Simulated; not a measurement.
# Calculated records

```json
{"subject": "CaVBr2O (model structure) sheet: optical absorption", "lattice_ang": [[3.8959, -0.0001, -0.0], [0.0002, 4.9879, -0.0], [0.0, 0.0, 18.93]], "atoms": [["Br", 0.0, 0.1472, 0.3963], ["Br", 0.0, 0.8531, 0.6037], ["V", 0.0, 0.5001, 0.5], ["Ca", 0.5, 0.0001, 0.5], ["O", 0.5, 0.5001, 0.5]], "method": "DFT, PBE, plane-wave PAW, default files, scalar-relativistic, independent-particle optical response without local fields (and 2 further levels or steps)", "program": "unnamed code", "settings_of_one_run": "response mesh 12×10×1, line width 0.1 eV, carrier damping 0.05 eV, cutoff 420 eV, Fermi-Dirac occupations, smearing width 0.1 eV, geometry relaxed, collinear spin, starting moments 0 0 2 0 0 μB", "cost": "3 runs, 7.5 min in all on 4 threads of Arm Neoverse V2, shared host (the runs of this entry)", "notes": "The run is spin-polarised, with a total moment of 3.00 μB a cell (absolute 3.27). Values taken over the cell’s volume include its vacuum. The program’s warnings: optics band completion, optics on partly filled bands and stability check not made. The Fermi-Dirac width of 0.1 eV acts as an electron temperature of 1200 K in the carriers’ term. The carriers’ damping of 0.05 eV is typed, not computed; it shapes the response at the lowest energies. The magnetic state comes from one start and need not be the lowest.", "results": {"gap_on_the_path": "0 eV", "strongest_absorbance_peak": "9.22 eV", "peak_absorbance": "11.9 %"}}
```

[Logs are printed without paths, hosts, clocks, repeated set-up lines and the standing remarks that a program may print on its own settings, such as how far it seeks lower states.]

[Hosts, paths, dates, database ids (printed as entryN), source tags and the programs' standing remarks are cut or masked in the printed files.]
